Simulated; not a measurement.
## Effective band structure of CaSnF6

How much of the parent's band structure survives the superstructure in CaSnF6? Spin–orbit coupling is left out of the bands unless a step names it.

Calculated with an electronic-structure code; DFT, r2SCAN, plane-wave PAW, default files, scalar-relativistic.

## (1) Starting point

It takes space group Fm-3m (No. 225, cubic). The conventional cell has a = 8.438 Å, b = 8.438 Å, c = 8.438 Å, α = 90.00°, β = 90.00°, γ = 90.00°. Nearest to Sn lie 6 F at 1.97 Å. Nearest to Ca lie 6 F at 2.24 Å. F has 1 Sn at 1.97 Å and 1 Ca at 2.24 Å nearest. Farther neighbours and most contacts between anions are not listed.

## (2) Effective bands

The supercell folds the bands of 2 small cells together. Projecting each state on the small cell's wave vectors undoes that and gives the initial-state part of what angle-resolved photoemission maps, without matrix elements.

The input, input.yaml:

```yaml
crystal:
  lattice:
    - [0.0, 4.2189248981, 4.2189248981]
    - [4.2189248981, 0.0, 4.2189248981]
    - [4.2189248981, 4.2189248981, 0.0]
  atoms:
    - { symbol: Sn, position: [0.5, 0.5, 0.5] }
    - { symbol: Ca, position: [0.0, 0.0, 0.0] }
    - { symbol: F, position: [0.26605945, 0.73394055, 0.26605945] }
    - { symbol: F, position: [0.73394055, 0.26605945, 0.26605945] }
    - { symbol: F, position: [0.26605945, 0.73394055, 0.73394055] }
    - { symbol: F, position: [0.26605945, 0.26605945, 0.73394055] }
    - { symbol: F, position: [0.73394055, 0.26605945, 0.73394055] }
    - { symbol: F, position: [0.73394055, 0.73394055, 0.26605945] }
kpoints:
  mp_grid: { grid: [6, 6, 6] }
  band_path:
    path:
      - [[0.0, 0.0, 0.0], [0.5, 0.0, 0.5], [0.625, 0.25, 0.625]]
      - [[0.375, 0.375, 0.75], [0.0, 0.0, 0.0], [0.5, 0.5, 0.5], [0.5, 0.25, 0.75], [0.5, 0.0, 0.5]]
    npoints: 8
scf:
  occupations: { method: fermi_dirac, width: 0.02 }
  n_extra_bands: 10
hamiltonian:
  xc: r2scan
  pseudopotentials: { kind: paw }
output:
  forces: true
  stress: true
  dos:
    projected: true
    de: 0.05
    e_range: [-30, 12]
    nscf_kmesh: { grid: [8, 8, 8] }
  fatbands: true
  eigenstates:
    kpoints:
      - [0.0, 0.0, 0.0]
      - [0.0625, 0.0, 0.0625]
      - [0.125, 0.0, 0.125]
      - [0.1875, 0.0, 0.1875]
      - [0.25, 0.0, 0.25]
      - [0.3125, 0.0, 0.3125]
      # [... 45 more points ...]
      - [-0.375, -0.375, 0.0]
      - [-0.4375, -0.4375, 0.0]
    e_range: [-7.0, 6.0]
    unfold: { supercell_matrix: [[0, 1, 1], [1, 0, 1], [1, 1, 0]] }
```

Started as:

```bash
$ dft run input.yaml --threads 4 --pin off --max-ram 8192MiB --backend cpu --events-out ev --progress --plain --runs-dir out
```

Numbers of over 12 decimals in the logs are rounded to 6 here.

Output:

```text
scf.n_extra_bands = 10 over 33 filled bands (N_el = 66.0): the run solves 43 bands
Engine: dft, x86_64-unknown-linux-gnu
Pseudopotentials: kind: paw
Pseudopotential: Sn, paw, valence charge 14, recommended cutoff 500 eV (meta_gga), Sn.paw
Pseudopotential: Ca, paw, valence charge 10, recommended cutoff 500 eV (meta_gga), Ca.paw
Pseudopotential: F, paw, valence charge 7, recommended cutoff 500 eV (meta_gga), F.paw
Functional definition: r2SCAN
  parameter k0 = 0.174
  parameter k1 = 0.065
  parameter a1 = 4.9479
  exchange = r2scan_x(k0 = k0, k1 = k1, a1 = a1)
  correlation = r2scan_c
Crystal: 8 atoms, lattice volume = 150.188 Å³
Basis set: ecut = 500 eV, 3839 PW (Γ), exchange–correlation on 180×180×180 points (64 copies of the dense FFT grid, shifted against one another)
Bands: 43, of which v1, the nominal top of the filled ones, is band 33 counted from 1 (32 counted from 0)
Symmetry: 48 space group operations
Space group: Fm-3m (ITA 225), of the structure as read, at distance tolerance 5.3e-5 Å
k-points: 16 of 216
Non-local potential: Sn, projectors of the file, l = 0: 2, l = 1: 2, l = 2: 2, l = 3: 2
Non-local potential: Ca, projectors of the file, l = 0: 3, l = 1: 2, l = 2: 2
Non-local potential: F, projectors of the file, l = 0: 2, l = 1: 2, l = 2: 1
PAW form: soft (Blöchl's): semilocal exchange-correlation on the pseudo side does not see the compensation charge
PAW frozen core: Sn, regenerated for the run's functional (the file was generated under x = pbe(κ = 0.804, μ = 0.219515), c = pbe(β = 0.066725))
PAW frozen core: Ca, regenerated for the run's functional (the file was generated under x = pbe(κ = 0.804, μ = 0.219515), c = pbe(β = 0.066725))
PAW frozen core: F, regenerated for the run's functional (the file was generated under x = pbe(κ = 0.804, μ = 0.219515), c = pbe(β = 0.066725))
PAW one-centre angular grid: Sn, 590 points (default); XC on 249 of its mesh's 2787 points in the sphere
PAW one-centre angular grid: Ca, 302 points (default); XC on 160 Gauss nodes
PAW one-centre angular grid: F, 302 points (default); XC on 160 Gauss nodes
Initial density: superposition of atomic densities (neutral atoms: chi_scale 0, normalization atom), corrected by the library's trained network
Initial wavefunctions: pseudopotential atomic-orbital guess
Functional: x = r2scan, c = r2scan; τ floored in thin density (d = 2e-4 eV/Å³)
SCF iter   1: F=—  HF=-12727.879699 eV  |F-HF|=—  |Δ(HF+E_count)|=         —  Δρ=9.32e-3  dr2=1.04e-1  dr2_τ=2.20e-1  ethr=1.77e-3  ⟨swp⟩=9.3  Hψ=3848  notcnv=0  defer=6
preconditioner: auto → Resta (q_TF=auto, 2.379 Å⁻¹)  ε∞=2.4  [insulator: Δε(μ)=6.767 eV  Ē_g=20.601 eV  σ=0.020 eV  W_gap=1.00  n_scr=26 (ndim 8)  ℏωp=24.2 eV  f_vac=0.340  D(μ)=0.00/eV (n_scr^D=0)  ε∞_Penn≈2.4]
SCF iter   2: F=—  HF=-12727.996099 eV  |F-HF|=—  |Δ(HF+E_count)|=   1.16e-1  Δρ=4.26e-3  dr2=9.46e-3  dr2_τ=2.37e-3  ethr=1.57e-4  ⟨swp⟩=3.1  Hψ=1499  notcnv=0  defer=60
SCF iter   3: F=—  HF=-12727.996379 eV  |F-HF|=—  |Δ(HF+E_count)|=   2.80e-4  Δρ=1.62e-3  dr2=2.23e-3  dr2_τ=2.57e-4  ethr=1.43e-5  ⟨swp⟩=3.2  Hψ=1180  notcnv=0  defer=60
SCF iter   4: F=—  HF=-12727.996063 eV  |F-HF|=—  |Δ(HF+E_count)|=   3.16e-4  Δρ=2.24e-4  dr2=3.59e-5  dr2_τ=7.24e-6  ethr=3.38e-6  ⟨swp⟩=2.1  Hψ=1023  notcnv=0  defer=60
SCF iter   5: F=—  HF=-12727.996209 eV  |F-HF|=—  |Δ(HF+E_count)|=   1.45e-4  Δρ=4.10e-5  dr2=3.05e-6  dr2_τ=3.56e-7  ethr=5.43e-8  ⟨swp⟩=2.1  Hψ=973  notcnv=0  defer=60
SCF iter   6: F=—  HF=-12727.996216 eV  |F-HF|=—  |Δ(HF+E_count)|=   7.71e-6  Δρ=8.00e-6  dr2=2.12e-7  dr2_τ=1.17e-8  ethr=4.61e-9  ⟨swp⟩=2.1  Hψ=897  notcnv=0  defer=60
SCF iter   7: F=-12727.996217 eV  HF=-12727.996217 eV  |F-HF|=6.60e-8  |Δ(HF+E_count)|=   1.04e-6  Δρ=1.97e-6  dr2=1.03e-8  dr2_τ=6.48e-10  ethr=1.52e-10  ⟨swp⟩=11.9  Hψ=3448  notcnv=0
SCF 1 converged in 7 iterations: F = -12727.996217 eV  dr2 = 1.03e-8
  greatest PAW one-centre occupation: 0.997 electrons in one spin orbital (limit 2), on the Sn atom at site 0 (counted from 0), in its partial waves of l = 2
NSCF: frozen V_eff on 50 k-points
NSCF: frozen V_eff on 29 k-points
[...]
SCF converged after 7 iterations
Free energy (F): -12727.996217 eV
Harris-Foulkes:  -12727.996217 eV  (|F-HF|=6.60e-8)
Internal energy: -12727.996217 eV  (E = F + TS)
E sigma→0 (E₀):  -12727.996217 eV
Fermi energy:    1.684525 eV
--- Per-component energies (eV) ---
  E_band       = -767.676734
  E_kinetic    = 1715.250344
  E_local      = -7228.230823  (includes V_loc(G=0)·N_el)
  E_nonlocal   = 471.172341
  E_hartree    = 3030.364107
  E_xc         = -981.626911
  E_vxc        = -990.435158  (∫ρ·V_xc dr)
  E_paw        = -6257.816337  (= ΣΔE_a)
  E_vpaw       = -866.515366  (= ΣTr[D̂ρ^β])
  E_aug_tail   = 0.006308  (compensation charges beyond the density's cutoff)
  E_vtau       = 70.350047  (kinetic-family band-sum trace: ∫τ·v_τ [+ j·A + Jᵃ·Aᵃ] dr)
  E_ewald      = -3477.441553
  E_core_change = 0.326305  (= ΣΔE_core)
  E_smearing   = -0.000000  (= −TS)
  E_closure    = -0.000000  (closes the sum)
  Σ components = -12727.996217   (vs F -12727.996217, Δ=0.00e0)
--- Forces (eV/Å), atoms counted from 1 ---
  atom   1  Sn     0.00000000    -0.00000000     0.00000000
  atom   2  Ca     0.00000000     0.00000000     0.00000000
  atom   3  F     -0.00000000     0.11826979    -0.00000000
  atom   4  F      0.11826979     0.00000000     0.00000000
  atom   5  F     -0.11826979    -0.00000000    -0.00000000
  atom   6  F      0.00000000     0.00000000     0.11826979
  atom   7  F      0.00000000    -0.11826979     0.00000000
  atom   8  F      0.00000000     0.00000000    -0.11826979
  max |Σ_I F_I| component: 8.33e-17 eV/Å
--- Stress (GPa, compression-positive) ---
       -0.508247       0.000000      -0.000000
        0.000000      -0.508247      -0.000000
       -0.000000      -0.000000      -0.508247
  P = ⅓ Tr σ = -0.5082 GPa (-5.082 kbar)
--- Band table (eV; the first three rows and the last of 16) ---
  k-point 0: bands = [... 29 lower, -2.1705, -1.6486, -1.6486, -1.6486, 4.9499, 8.8424, 9.0291, 9.0291, ... 6 higher]
  k-point 1: bands = [... 29 lower, -2.1452, -1.6919, -1.6919, -1.6765, 5.1745, 8.7955, 8.9795, 9.0419, ... 6 higher]
  k-point 2: bands = [... 29 lower, -2.0825, -1.7854, -1.7854, -1.7442, 5.6924, 8.6102, 8.9315, 9.0659, ... 6 higher]
  k-point 15: bands = [... 29 lower, -2.2390, -2.1172, -1.9296, -1.7265, 5.7730, 8.8575, 8.9293, 9.1547, ... 6 higher]
```

It took 6.4 s on 4 threads of AMD EPYC 9R45, shared host; peak memory 0.96 GiB; 24 s of CPU time.

In the SCF lines HF is the Harris–Foulkes energy and dr2 the Hartree energy of the density residual, in eV; the loop may stop once dr2 is under the threshold and the program's other checks hold. Hψ counts applications of the Hamiltonian.

Numbers from this step:

| Quantity | Value |
| --- | --- |
| free energy | -12727.9962 eV |
| Fermi energy | 1.685 eV |
| symmetry operations | 48 |
| pressure | -0.5082 GPa |
| gap on the k-mesh | 6.598 eV |
| zero of energy | valence-band maximum |
| share of occupied states in no projected shell | 0.0048 of the occupied states in the window |
| gap on the path | 6.598 eV |
| least direct gap on the path | 6.598 eV |
| valence top on path | 0 eV |

A(k,E), total over k along the path and E. Zero: valence-band maximum.

Ten even steps from '0' (0.0 eV⁻¹) to '9' (6.9 eV⁻¹), each cell a mean:
```
000000000000000000000000000000
000000000000000000000000000000
000000100010000010000000000000
001110000000000100000000000000
100000000000011000000000000000
000000000000000000000000000000
000000000000000000000000000000
000000000000000000000000000000
000000000000000000000000000000
000000000000000000000000000000
000000000000000000000000000000
000000000000000000000000000000
000000000000000000000000000000
000000000000000000000000000000
000000000000000000000000000000
000000001000000000132100022111
875554433444687676634665544543
578888897999756875312357832357
111122344321111125699753278754
000000000000000000000000000000
543333232322454200111112321112
011000100012100132000111000000
```
Columns: k along the path (Å⁻¹) from 0 to 5.63 (not evenly spaced); rows upwards: E (eV) from -3.37 to 9.03.

Electronic bands along the path, in eV, zero at the valence-band maximum; v1 is the highest filled band, c1 the lowest empty one:

| point | v4 | v3 | v2 | v1 |
| --- | --- | --- | --- | --- |
| Γ | -0.52 | 0.00 | 0.00 | 0.00 |
| halfway | -0.55 | -0.17 | -0.17 | 0.00 |
| X | -0.55 | -0.47 | -0.47 | 0.00 |
| halfway | -0.54 | -0.45 | -0.41 | -0.02 |
| U | -0.50 | -0.39 | -0.31 | -0.08 |
| jump to K | -0.50 | -0.39 | -0.31 | -0.08 |
| halfway | -0.46 | -0.14 | -0.12 | -0.08 |
| Γ | -0.52 | 0.00 | 0.00 | 0.00 |
| halfway | -0.47 | -0.09 | -0.09 | -0.06 |
| L | -0.39 | -0.18 | -0.18 | -0.14 |
| halfway | -0.46 | -0.30 | -0.18 | -0.16 |
| W | -0.61 | -0.47 | -0.17 | -0.17 |
| halfway | -0.57 | -0.47 | -0.34 | -0.05 |
| X | -0.55 | -0.47 | -0.47 | 0.00 |

Of the projections kept (Sn s, F p, not projected), the largest for each band there; the rest of the weight can lie on other orbitals:

| point | v4 | v3 | v2 | v1 |
| --- | --- | --- | --- | --- |
| Γ | F p 1.00 | F p 1.00 | F p 1.00 | F p 1.00 |
| X | F p 0.99 | F p 0.99 | F p 0.99 | F p 1.00 |
| U | F p 0.99 | F p 0.99 | F p 0.99 | F p 1.00 |
| K | F p 0.99 | F p 0.99 | F p 0.99 | F p 1.00 |
| Γ | F p 1.00 | F p 1.00 | F p 1.00 | F p 1.00 |
| L | F p 1.00 | F p 1.00 | F p 1.00 | F p 1.00 |

Peaks of A(k,E) at the labelled points: for each region the eleven nearest the zero at most, each over 6 % of that point's highest, and the highest may be left out; weight and spread sum the levels within three half widths or 0.3 eV, so near peaks share levels. Peaks of the spectral function:

| point | weight on | E (eV) | A (1/eV) | weight near the peak | rms spread of levels (eV) |
| --- | --- | --- | --- | --- | --- |
| Γ | total | -2.69 | 14.59 | 2.295 | 0 |
| Γ | total | -1.45 | 1.568 | 0.647 | 0.12 |
| Γ | total | -1.21 | 3.005 | 0.647 | 0.12 |
| Γ | total | -0.59 | 22.89 | 5.473 | 0.038 |
| Γ | total | -0.53 | 23.17 | 5.473 | 0.038 |
| Γ | total | -0.01 | 1.694 | 0.223 | 0 |
| Γ | total | 6.59 | 4.425 | 0.703 | 0 |
| X | total | -2.61 | 10.08 | 1.782 | 0.024 |
| X | total | -1.37 | 4.247 | 0.885 | 0.08 |
| X | total | -1.21 | 2.265 | 1.714 | 0.202 |
| X | total | -0.91 | 10.22 | 2.101 | 0.054 |
| X | total | -0.57 | 16.37 | 3.955 | 0.073 |
| X | total | 7.29 | 3.421 | 0.551 | 0 |
| M | total | -2.57 | 5.792 | 1.218 | 0.03 |
| M | total | -1.49 | 6.546 | 2.115 | 0.127 |
| M | total | -1.37 | 4.031 | 2.115 | 0.127 |
| M | total | -1.21 | 5.82 | 2.286 | 0.163 |
| M | total | -0.91 | 8.415 | 2.899 | 0.067 |
| M | total | -0.77 | 12.33 | 4.191 | 0.167 |
| M | total | -0.47 | 7.382 | 1.292 | 0.041 |
| M | total | -0.01 | 6.044 | 0.926 | 0 |
| M | total | 7.29 | 2.794 | 0.449 | 0 |
| R | total | -2.69 | 4.52 | 0.705 | 0 |
| R | total | -1.47 | 17.53 | 4.353 | 0.122 |
| R | total | -1.21 | 10.69 | 4.353 | 0.122 |
| R | total | -0.59 | 2.617 | 0.527 | 0.038 |
| R | total | -0.01 | 17.42 | 2.777 | 0 |
| R | total | 6.59 | 1.874 | 0.297 | 0 |

Edge weights, by row:

| state (among the solved points) | E (eV) | k1 | k2 | k3 | weight |
| --- | --- | --- | --- | --- | --- |
| valence top | 0 | 0.5 | 0.5 | 0.5 | 0.926 |
| valence top | 0 | 0 | 0 | 0 | 0.074 |
| conduction bottom | 6.598 | 0 | 0 | 0 | 0.703 |
| conduction bottom | 6.598 | 0.5 | 0.5 | 0.5 | 0.297 |

The DOS has structure finer than the step of the table below, so its rows give means over 1 eV, whole bins alone (the curve runs from -23.2 to 12.3 eV). Peaks (eV: height): total -21.7: 40, -21.0: 34.0, -18.4: 60, -0.6: 37.2; F 2p -2.7: 15.2, -1.2: 24.7, -0.6: 36.8, -0.2: 19.9; Sn 5p -21.0: 2.75, 10.3: 2.31, 11.2: 1.77, 11.8: 3.47; Sn 5s -21.5: 1.80, -5.0: 2.66, 7.5: 4.08, 10.3: 0.489; Ca 3d* 10.7: 26.6, 11.8: 4.24.

* holds the states left over by the projection beside any projected weight of its own. DOS against E, zero at the valence-band maximum; means over each step; 7 of 10 lines; values in states/eV/cell:

| E (eV) | total | F 2p | Sn 5p | Sn 5s | Ca 3d* | F 2s | Sn 4d |
| --- | --- | --- | --- | --- | --- | --- | --- |
| -22 | 4.82 | 0.0277 | 0.00303 | 0.0812 | 0 | 3.66 | 0.938 |
| -21 | 7.18 | 0.0124 | 0.495 | 0.115 | 0 | 6.34 | 0.0106 |
| -20 | 0 | 0 | 0 | 0 | 0 | 0 | 0 |
| -19 | 0 | 0 | 0 | 0 | 0 | 0 | 0 |
| -18 | 9.93 | 0.123 | 4.1e-4 | 2.9e-4 | 0 | 0.693 | 8.50 |
| -17 | 5.98 | 0.0752 | 0.00540 | 0.00484 | 0 | 0.422 | 0.419 |
| -16 | 0.0931 | 4.5e-4 | 2.4e-5 | 1.6e-5 | 0 | 0.0106 | 0.0123 |
| -15 | 0 | 0 | 0 | 0 | 0 | 0 | 0 |
| -14 | 0 | 0 | 0 | 0 | 0 | 0 | 0 |
| -13 | 0 | 0 | 0 | 0 | 0 | 0 | 0 |
| -12 | 0 | 0 | 0 | 0 | 0 | 0 | 0 |
| -11 | 0 | 0 | 0 | 0 | 0 | 0 | 0 |
| -10 | 0 | 0 | 0 | 0 | 0 | 0 | 0 |
| -9 | 0 | 0 | 0 | 0 | 0 | 0 | 0 |
| -8 | 0 | 0 | 0 | 0 | 0 | 0 | 0 |
| -7 | 0 | 0 | 0 | 0 | 0 | 0 | 0 |
| -6 | 0 | 0 | 0 | 0 | 0 | 0 | 0 |
| -5 | 2.00 | 1.34 | 5.6e-4 | 0.498 | 0.0259 | 0.110 | 0 |
| -4 | 0 | 0 | 0 | 0 | 0 | 0 | 0 |
| -3 | 5.96 | 5.23 | 0.477 | 0.00132 | 0.0852 | 0.0845 | 6.9e-4 |
| -2 | 0.192 | 0.184 | 0.00345 | 8.8e-6 | 0.00239 | 7.3e-4 | 6.3e-4 |
| -1 | 20.3 | 19.8 | 0.0968 | 0.00201 | 0.168 | 0.0125 | 0.115 |
| 0 | 7.53 | 7.49 | 0.00690 | 3.6e-5 | 0.0280 | 0.00106 | 0.00141 |
| 1 | 0 | 0 | 0 | 0 | 0 | 0 | 0 |
| 2 | 0 | 0 | 0 | 0 | 0 | 0 | 0 |
| 3 | 0 | 0 | 0 | 0 | 0 | 0 | 0 |
| 4 | 0 | 0 | 0 | 0 | 0 | 0 | 0 |
| 5 | 0 | 0 | 0 | 0 | 0 | 0 | 0 |
| 6 | 0 | 0 | 0 | 0 | 0 | 0 | 0 |
| 7 | 1.46 | 0.341 | 0.00533 | 0.796 | 0.0644 | 0.104 | 0 |
| 8 | 0.544 | 0.143 | 9.0e-4 | 0.328 | 0.0284 | 0.0301 | 0 |
| 9 | 0 | 0 | 0 | 0 | 0 | 0 | 0 |
| 10 | 2.09 | 0.126 | 0.479 | 0.0813 | 0.831 | 0.101 | 8.4e-5 |
| 11 | 6.99 | 0.116 | 0.739 | 0.00684 | 5.94 | 0.0817 | 1.4e-4 |

Simulated valence spectra by photon energy, shown to 13 eV, since a deeper line would dwarf them at some energies; the 100 % can be that line's tail at the edge; this run's widths, added to any smearing of the DOS itself: Gaussian 0.2 eV, Lorentzian 0.2 eV plus 0.03 an eV of depth. Table of intensity by binding energy, zero at the valence-band maximum; values in % of the maximum within 13 eV:

| binding energy (eV) | 21.2 eV | 40.8 eV | 1486.7 eV | 2150 eV | 8047.8 eV |
| --- | --- | --- | --- | --- | --- |
| -1.0 | 1.91 | 1.93 | 2.58 | 2.68 | 1.27 |
| -0.5 | 4.58 | 4.60 | 5.17 | 5.14 | 2.05 |
| 0.0 | 39.0 | 39.1 | 36.9 | 34.7 | 10.3 |
| 0.5 | 89.3 | 89.3 | 85.8 | 81.2 | 25.5 |
| 1.0 | 86.9 | 87.1 | 99.6 | 99.5 | 38.0 |
| 1.5 | 31.6 | 31.6 | 35.3 | 35.1 | 13.4 |
| 2.0 | 6.56 | 6.53 | 8.47 | 8.96 | 5.20 |
| 2.5 | 19.5 | 19.0 | 25.5 | 28.2 | 22.2 |
| 3.0 | 25.6 | 25.0 | 33.4 | 37.2 | 30.3 |
| 3.5 | 3.50 | 3.46 | 5.70 | 6.55 | 5.82 |
| 4.0 | 1.68 | 1.69 | 3.91 | 4.81 | 5.72 |
| 4.5 | 2.15 | 2.18 | 6.71 | 9.02 | 15.6 |
| 5.0 | 9.92 | 10.1 | 33.1 | 46.8 | 97.1 |
| 5.5 | 2.03 | 2.08 | 7.32 | 10.0 | 18.2 |
| 6.0 | 0.685 | 0.725 | 3.18 | 4.13 | 5.44 |
| 6.5 | 0.405 | 0.446 | 2.51 | 3.17 | 3.24 |
| 7.0 | 0.286 | 0.331 | 2.36 | 2.95 | 2.55 |
| 7.5 | 0.220 | 0.269 | 2.38 | 2.96 | 2.31 |
| 8.0 | 0.177 | 0.232 | 2.49 | 3.09 | 2.26 |
| 8.5 | 0.147 | 0.207 | 2.66 | 3.30 | 2.31 |
| 9.0 | 0.125 | 0.192 | 2.89 | 3.58 | 2.43 |
| 9.5 | 0.108 | 0.182 | 3.17 | 3.93 | 2.61 |
| 10.0 | 0.0939 | 0.178 | 3.52 | 4.37 | 2.85 |
| 10.5 | 0.0828 | 0.179 | 3.96 | 4.90 | 3.16 |
| 11.0 | 0.0736 | 0.184 | 4.49 | 5.57 | 3.55 |
| 11.5 | - | 0.193 | 5.17 | 6.40 | 4.05 |
| 12.0 | - | 0.209 | 6.02 | 7.46 | 4.68 |
| 12.5 | - | 0.232 | 7.14 | 8.84 | 5.50 |

Maxima picked by a test of local sharpness, so broad peaks and shoulders can be missing; peaks within 0.45 eV of a curve's cut are left out. Valence peaks, by row:

| photon energy (eV) | binding energy (eV) | height (% of the maximum within 13 eV) | main shell | its share (%) |
| --- | --- | --- | --- | --- |
| 21.2 | 5.011 | 10.2 | F 2p | 96.73 |
| 21.2 | 2.761 | 38.73 | F 2p | 94.82 |
| 21.2 | 0.6114 | 100 | F 2p | 98.89 |
| 40.8 | 21.56 | 6.358 | F 2s | 55.25 |
| 40.8 | 18.36 | 19.55 | Sn 4d | 95.84 |
| 40.8 | 16.81 | 7.707 | Ca 3p | 49.79 |
| 40.8 | 5.011 | 10.34 | F 2p | 95.73 |
| 40.8 | 2.761 | 37.72 | F 2p | 97.7 |
| 40.8 | 0.6114 | 100 | F 2p | 99.24 |
| 1487 | 21.51 | 336 | F 2s | 70.92 |
| 1487 | 18.36 | 711.2 | Sn 4d | 95.73 |
| 1487 | 16.76 | 304 | Ca 3p | 55.71 |
| 1487 | 5.011 | 34 | Sn 5s | 45.54 |
| 1487 | 2.761 | 50.03 | F 2p | 66.74 |
| 1487 | 1.011 | 100 | F 2p | 77.58 |
| 1487 | 0.6614 | 98.69 | F 2p | 90.74 |
| 2150 | 21.51 | 434.4 | F 2s | 71.56 |
| 2150 | 18.36 | 882.9 | Sn 4d | 95.73 |
| 2150 | 16.76 | 367.2 | Ca 3p | 54.07 |
| 2150 | 5.011 | 48.1 | Sn 5s | 57.04 |
| 2150 | 2.761 | 55.61 | F 2p | 55.34 |
| 2150 | 1.011 | 100 | F 2p | 71.5 |
| 8048 | 21.21 | 388.8 | F 2s | 82.88 |
| 8048 | 18.36 | 483.2 | Sn 4d | 93.86 |
| 8048 | 16.76 | 214.1 | Ca 3p | 51.34 |
| 8048 | 5.011 | 100 | Sn 5s | 86.38 |
| 8048 | 2.761 | 44.84 | Sn 5p | 59.2 |
| 8048 | 1.061 | 38.33 | F 2p | 47.94 |

[end of part 1 of 2]

[Logs are printed without paths, hosts, clocks, repeated set-up lines and the standing remarks that a program may print on its own settings, such as how far it seeks lower states.]

[Hosts, paths, dates, database ids (printed as entryN), source tags and the programs' standing remarks are cut or masked in the printed files.]

[Maps of the electrostatic potential energy from the program leave out the sawtooth potential of an applied field or a dipole correction, so their vacuum need not be flat; work functions include it.]
